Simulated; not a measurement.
# The substitutional impurity I_O in SrO (Fm-3m) at charge −1, part 2 of 2

Aim: the structure, spin and electronic states of I_O in SrO (Fm-3m) with charge −1. The model is a cell of 54 host atoms with 1 O taken out and 1 I put in.

Plane-wave PAW DFT, r2SCAN; relaxation and single points of a defect supercell at fixed charge in a uniform background.

So far: The starting structure; Relaxing the atoms, r2SCAN.

### Step 3. Single point on the relaxed structure

Level of this step: plane-wave PAW DFT, r2SCAN; single point of a charged defect supercell on the structure relaxed with r2SCAN; PAW set soft_1.

Defect states can disperse in a cell of this size, so the energy is taken again at a 2×2×2 shifted mesh, on the relaxed structure. This run also reports how far each state near the gap is spread.

The sampling is now a 2×2×2 shifted mesh.

The input, qm1.point/input.yaml:

```yaml
crystal:
  checkpoint: "../qm1.relax.run"
  host: checkpoint
total_charge: -1
basis:
  ecutwfc: 500
  xc_grid: 2
hamiltonian:
  xc: r2scan
  pseudopotentials: { kind: paw, paw: { folder: soft_1 } }
kpoints:
  mp_grid: { grid: [2, 2, 2], shift: [0.5, 0.5, 0.5] }
scf:
  occupations: { method: fermi_dirac, width: 0.01 }
  max_iter: 100
output:
  forces: true
  eigenvalues: true
  charged_corrections:
    epsilon: 3.86
    static_epsilon: 21.43
    defect_position: [0.666667, 0.666667, 0.333333]
  eigenstates: { localisation: true }
  populations: true
  band_densities: [{ bands: [v1, v1] }, { bands: [c1, c1] }]
  write_density: true
  write_potential: true
  volumetric_format: npy
checkpoint:
  read: "../qm1.relax.run"
  write: "../qm1.point.run"
  compress: false
  write_wavefunctions: false
  write_every: 100000
```

Run with:

```bash
$ dft run input.yaml --threads 4 --pin off --max-ram 15073MiB --backend cpu --events-out ev --progress --plain --runs-dir out
```

Numbers of over 12 decimals in the logs are rounded to 6 here.

What it wrote:

```text
[...]
crystal.checkpoint: the structure is that of <dir>, a `relax` run, at its step 10: its result, under r2scan at a charge of -1 e; 54 atoms read, 0 with a starting moment; crystal.structure_sha256 for this input is
[...]
Crystal: 54 atoms, lattice volume = 927.516 Å³
Basis set: ecut = 500 eV, 23505 PW (Γ), exchange–correlation on 160×160×160 points (8 copies of the dense FFT grid, shifted against one another)
Bands: 276, of which v1, the nominal top of the filled ones, is band 222 counted from 1 (221 counted from 0)
Symmetry: 1 space group operations
[...]
k-points: 4 of 8 (time reversal used)
[...]
Stability of the state it starts from, as read at its close in the unpolarized treatment: not read negative (Ritz values of 1 − χ₀K, real part plus size of imaginary part, from 1.0 to 1.7, by its mixing steps under no symmetry)
[...]
SCF iter   7: F=-118373.461115 eV  HF=-118373.461115 eV  |F-HF|=2.43e-8  |Δ(HF+E_count)|=   5.58e-7  Δρ=3.10e-6  dr2=5.45e-8  dr2_τ=1.21e-8  ethr=2.25e-11  ⟨swp⟩=20.8  Hψ=12330  notcnv=0
SCF 1 converged in 7 iterations: F = -118373.461115 eV  dr2 = 5.45e-8
[...]
SCF converged after 7 iterations
Free energy (F): -118373.461115 eV
[...]
Internal energy: -118373.458929 eV  (E = F + TS)
E sigma→0 (E₀):  -118373.460022 eV
Entropy (-TS):   -0.002186 eV (-0.040 meV/atom)
Fermi energy:    11.959171 eV
[...]
--- Forces (eV/Å), atoms counted from 1 ---
  atom   1  Sr     0.02236029    -0.10698816     0.05617271
  atom   2  O     -0.04938836     0.06149834    -0.04312865
  [... 11 atoms left out ...]
  atom  14  O     -0.00443879    -0.01712364     0.02966114
  [... 7 atoms left out ...]
  atom  22  O      0.02736771    -0.02097243    -0.00506065
  [... 4 atoms left out ...]
  atom  27  Sr     0.03202957    -0.11175902     0.11373445
  [... 3 atoms left out ...]
  atom  31  Sr    -0.08355878     0.04067828     0.04085257
  [... 1 atom left out ...]
  atom  33  Sr    -0.06740005     0.08916084    -0.03410842
  [... 6 atoms left out ...]
  atom  40  O      0.06630206    -0.04819952    -0.00940370
  [... 2 atoms left out ...]
  atom  43  Sr     0.06758554     0.06153489    -0.12015415
  [... 1 atom left out ...]
  atom  45  Sr    -0.06175686    -0.03962682     0.11290073
  [... 3 atoms left out ...]
  atom  49  Sr     0.11900910    -0.04005659    -0.11530707
  [... 2 atoms left out ...]
  atom  52  I     -0.00505108     0.00255724     0.00318825
  [... 2 atoms left out ...]
  max |Σ_I F_I| component: 3.58e-3 eV/Å
--- Charged-cell corrections in eV (Makov–Payne, q = -1.000 e, ε = 3.860 of the electrons, 21.430 with the ions) ---
[...]
E_corr1          = +0.552417  (monopole, q²α_M/2εL)
  F Makov-Payne    = n/a  (the rows are of the electrons' constant alone; dft place-levels tells what screens the charge)
[...]
--- Band table (eV) ---
[...]
[... further k-points left out ...]
--- Löwdin populations: 54 sites ---
  site symbol       q [e]
     0     Sr      8.3282
     1      O      7.3859
  [... 11 atoms left out ...]
    13      O      7.3744
  [... 7 atoms left out ...]
    21      O      7.3743
  [... 4 atoms left out ...]
    26     Sr      8.3299
  [... 3 atoms left out ...]
    30     Sr      8.3299
  [... 1 atom left out ...]
    32     Sr      8.3299
  [... 6 atoms left out ...]
    39      O      7.3712
  [... 2 atoms left out ...]
    42     Sr      8.3299
  [... 1 atom left out ...]
    44     Sr      8.3299
  [... 3 atoms left out ...]
    48     Sr      8.3300
  [... 2 atoms left out ...]
    51      I     17.5593
  [... 2 atoms left out ...]
  spilling = 0.022033 (of n_electrons = 444.000000)
--- Band densities, each state counted as filled ---
  window                                       electrons  max residual (eV)  cut levels
  bands: [v1, v1]                               2.000000             4.0e-9           0
  bands: [c1, c1]                               2.000000             2.1e-4           0
```

Elapsed: 56 s, on 4 threads of Intel Xeon 6975P-C (Granite Rapids), shared host; peak memory 5.9 GiB.

The column dr2 measures how far the density is from self-consistency, as an energy; F and HF (Harris–Foulkes) agree once it is small.

Under r2SCAN at a 2×2×2 shifted mesh the largest force component on this structure is 0.12 eV/Å, so it isn't at rest in these settings.

From eigenstates.tsv, first k-point; energies on the run's zero. The participation number counts the atoms that a state is spread over, of 54; bands count from 0.

```csv
spin,band,energy (eV),occupation,participation,largest share on,share
both,216,7.712,2.00,19.0,O42,0.09
both,217,7.719,2.00,20.4,O6,0.10
both,218,7.726,2.00,19.9,O6,0.10
both,219,7.798,2.00,20.4,O42,0.07
both,220,7.800,2.00,20.4,O18,0.07
both,221,11.931,1.89,47.5,Sr49,0.03
both,222,11.987,0.11,48.2,I52,0.03
both,223,12.094,0.00,43.8,I52,0.06
both,224,12.387,0.00,45.3,I52,0.04
both,225,12.424,0.00,45.8,I52,0.04
both,226,12.726,0.00,47.1,Sr29,0.03
```

Under r2SCAN at the first k-point of a 2×2×2 shifted mesh, the highest filled state is spread over 48 of 54 atoms, and the lowest empty one, 0.06 eV above it, is spread over 48 of 54 atoms.

Löwdin populations of the atoms near the centre, and their excess over far atoms of the same element, which can also hold differences between inequivalent host sites (the log counts sites from 0):

```csv
atom,distance from the centre (Å),electrons,excess
I52,0.01,17.559,-
Sr31,2.90,8.330,0.002
Sr49,2.90,8.330,0.002
Sr43,2.90,8.330,0.002
Sr33,2.91,8.330,0.002
Sr45,2.91,8.330,0.002
Sr27,2.91,8.330,0.002
O14,3.66,7.374,-0.004
```

Smooth density of the highest filled band in the ac plane at fractional y = 0.667, through the centre, with atoms of O and I within 0.45 Å of it.

Ten steps, logarithmic in the rise over the least value, from '0' (0.21 × 1e-3 Å⁻³) to '9' (5.40 × 1e-3 Å⁻³), each cell a mean:
```
7655677646765567776687446788767
5566778765533567887666446899976
6567788887654567888876656899997
7778888888777677888888777789998
7788888777777887777778888777777
5678887665567887755567788875544
5567887655545677754577678875423
7656777656763577764688656776446
7534677655652478876588545777546
5544678765420478998655435788764
6666678887666678999876556788876
7777777888888888999988777778887
7788877667789999999998888777777
6688887555568999988888888875555
6667887555656899986556788875356
8767787668885578986677578886468
7666788767775368887667668988647
4445678876543467888875678999864
6666678887665567888888888999876
7888877787777777778889999988887
7899987666778888766678999987766
6899997544567888764446789886534
6678987524545788765675578875205
8756787536775567765788546776457
```
Columns run along a (10.9 Å), rows up along c (10.9 Å). Atoms in or near the plane, at fractional coordinates: O at (0.00, 0.00), O at (0.00, 0.34), O at (0.00, 0.67), O at (0.33, 0.00), O at (0.33, 0.33), O at (0.33, 0.67), O at (0.66, 0.00), I at (0.67, 0.33), O at (0.67, 0.67).

Smooth density of the lowest empty band in the ac plane at fractional y = 0.667, through the centre, with atoms of O and I within 0.45 Å of it.

Ten even steps from '0' (0.36 × 1e-3 Å⁻³) to '9' (9.01 × 1e-3 Å⁻³), each cell a mean:
```
7620111000252011111123100232112
1210011100001001222100001245321
1000112111000001222210000245532
1111111111112211112222111123432
1112111000123432100112222111111
0011110000012343200001223210000
0001110012111233200011112210012
4100111004641011100133001111015
4400122101451001210023000121000
1100123310010012342100000233200
0000123431000012465421000234321
1111112332112223456642000123321
1222111111123454445543100001111
0123210000012566532222100000000
1112220000001356641000001100011
4201221002420124441022013321014
2200122111221001221011014553101
0000023211000000000010013565310
0010012321100000000134433455531
2233211222112221000135654333332
2345421011112442100013565421111
0235531000001343200001345420000
2113431003100122110110013320024
8211221004520011110243001221039
```
Columns run along a (10.9 Å), rows up along c (10.9 Å). Atoms in or near the plane, at fractional coordinates: O at (0.00, 0.00), O at (0.00, 0.34), O at (0.00, 0.67), O at (0.33, 0.00), O at (0.33, 0.33), O at (0.33, 0.67), O at (0.66, 0.00), I at (0.67, 0.33), O at (0.67, 0.67).

Electrostatic potential energy in the ac plane at fractional y = 0.667, through the centre, with atoms of O and I within 0.45 Å of it. With pseudopotentials it is smooth inside the atoms' cores, unlike the true potential.

Values in eV, 13 rows by 16 columns, each cell a mean:
```
-15   6  11  10   9 -12  -3  12  10  11  -6 -10  12  10  11   3
 12  12  11   9  10  12  12  12  10  10  11  12  12  10   9  11
 11  10  10  12  12  12  10  10  11  12  12  11   9  10  12  12
  0  11  10  12  -4  -8  10  10  11   6 -12   5  11  11  12  -8
-24   6  11  11   3 -23  -3  12  11  10 -16 -17  12  11  12  -7
  9  12  11   9  11  11  12  13  11  11  12  10  12  10  10  12
 11  10  10  11  11  11  11  11  10   8  10  11  11  11  11  11
  8  11  10  12   6   6  12  11   8 -15 -17  -2  10  12  12   2
-23   8  11  12  -5 -27   1  13   9 -15  -4 -16  -1  11  12 -15
  0  10  11  10  11   1   5  13  11   7 -12 -21  -6  10  11  11
 11  11  11  10  10  11  11  11  11  11  11   8   9  11  11  11
 12  10  10  12  12  12  11   9  11  12  12  12  11  12  13  11
-13  10  11  12  -6 -20   6  11  11   4 -22  -1  12  11  12 -17
```
Columns run along a (10.9 Å; values clipped at the 3rd and 97th percentile), rows up along c (10.9 Å). Atoms in or near the plane, at fractional coordinates: O at (0.00, 0.00), O at (0.00, 0.34), O at (0.00, 0.67), O at (0.33, 0.00), O at (0.33, 0.33), O at (0.33, 0.67), O at (0.66, 0.00), I at (0.67, 0.33), O at (0.67, 0.67).

From the caveats of place-levels on the r2SCAN run of this state at a 2×2×2 shifted mesh, each cut to its opening words:

- charge −1: it parts from the run at its places by a charge that spreads by about 3.7 Å along one vector (1.5 Å or more is wide), by its potential at epsilon 3.86, taken [...]
- charge −1: a band-filling correction moves a carrier to the host's band edge, which changes its energy by -0.129 eV
- charge −1: its alignment with the host at atomic sites is doubtful: the cell is too small to show whether the defect's potential has decayed: take a larger one
- charge −1: the host's ions (past the first shell or, of a walk that freed a part, those that it held) aren't shown at rest: they stand up to 0.088 Å off their sites, 0.77 [...]

### Step 4. Summary of results

- charge: −1
- total moment: none, the run has no spin polarisation
- energy gained in the first finished relaxation of this state as set up: 6.13 eV, from the randomly displaced start
- largest displacement from the ideal sites: 0.33 Å
- neighbours of I52: Sr 2.90, Sr 2.90, Sr 2.90, Sr 2.90, Sr 2.91, Sr 2.91 Å
- move of I52 off its site: 0.00 Å
- highest filled state at the first k-point: spread over 48 of 54 atoms
- lowest empty state at the first k-point: 0.06 eV above it, spread over 48 of 54 atoms

In words: At charge −1 the cell relaxes by 6.13 eV from its start (a figure that depends in part on that start) in its first finished relaxation; after the last one (r2SCAN) atoms stand up to 0.33 Å from the ideal sites; at the first k-point the highest filled state is spread over 48 of 54 atoms and the lowest empty one lies 0.06 eV above it. place-levels (r2SCAN) holds charge −1 at 0 μB (lowest) and 2 μB (0.34 eV over the lowest), and puts (0/−1) at 3.85 eV (with band filling) above the valence top, with a gap of 3.80 eV. The energy fell by 6.131 eV from the randomly displaced start; against the sites as typed, Sr27 ends farthest off, by 0.33 Å, once the mean shift is taken out. Against a neutral run at the same places, place-levels reads the difference in charge as wide (3.72 Å where it is widest against the cell, wide from 1.55 Å); the carrier so read can be that of either run. Under r2SCAN at a 2×2×2 shifted mesh, the place-levels run that reads this state adds a band-filling term of -0.13 eV, which it does where it finds carriers beyond a band edge of the host. Keep in mind: r2SCAN makes the gap too small and tends to spread out bound carriers; spin–orbit coupling, which can matter with heavy atoms, is left out; force components of up to 0.12 eV/Å remain in a run at the final settings.

[Logs are printed without paths, hosts, clocks, repeated set-up lines and the standing remarks that a program may print on its own settings, such as how far it seeks lower states.]

[Hosts, paths, dates, database ids (printed as entryN), source tags and the programs' standing remarks are cut or masked in the printed files.]

[A defect's name tells the site on which it was built; relaxed atoms can leave that site.]

[For some hosts the program warned that the k-mesh of the response run may be too coarse for force constants and the static dielectric constant; such warnings are not shown here.]
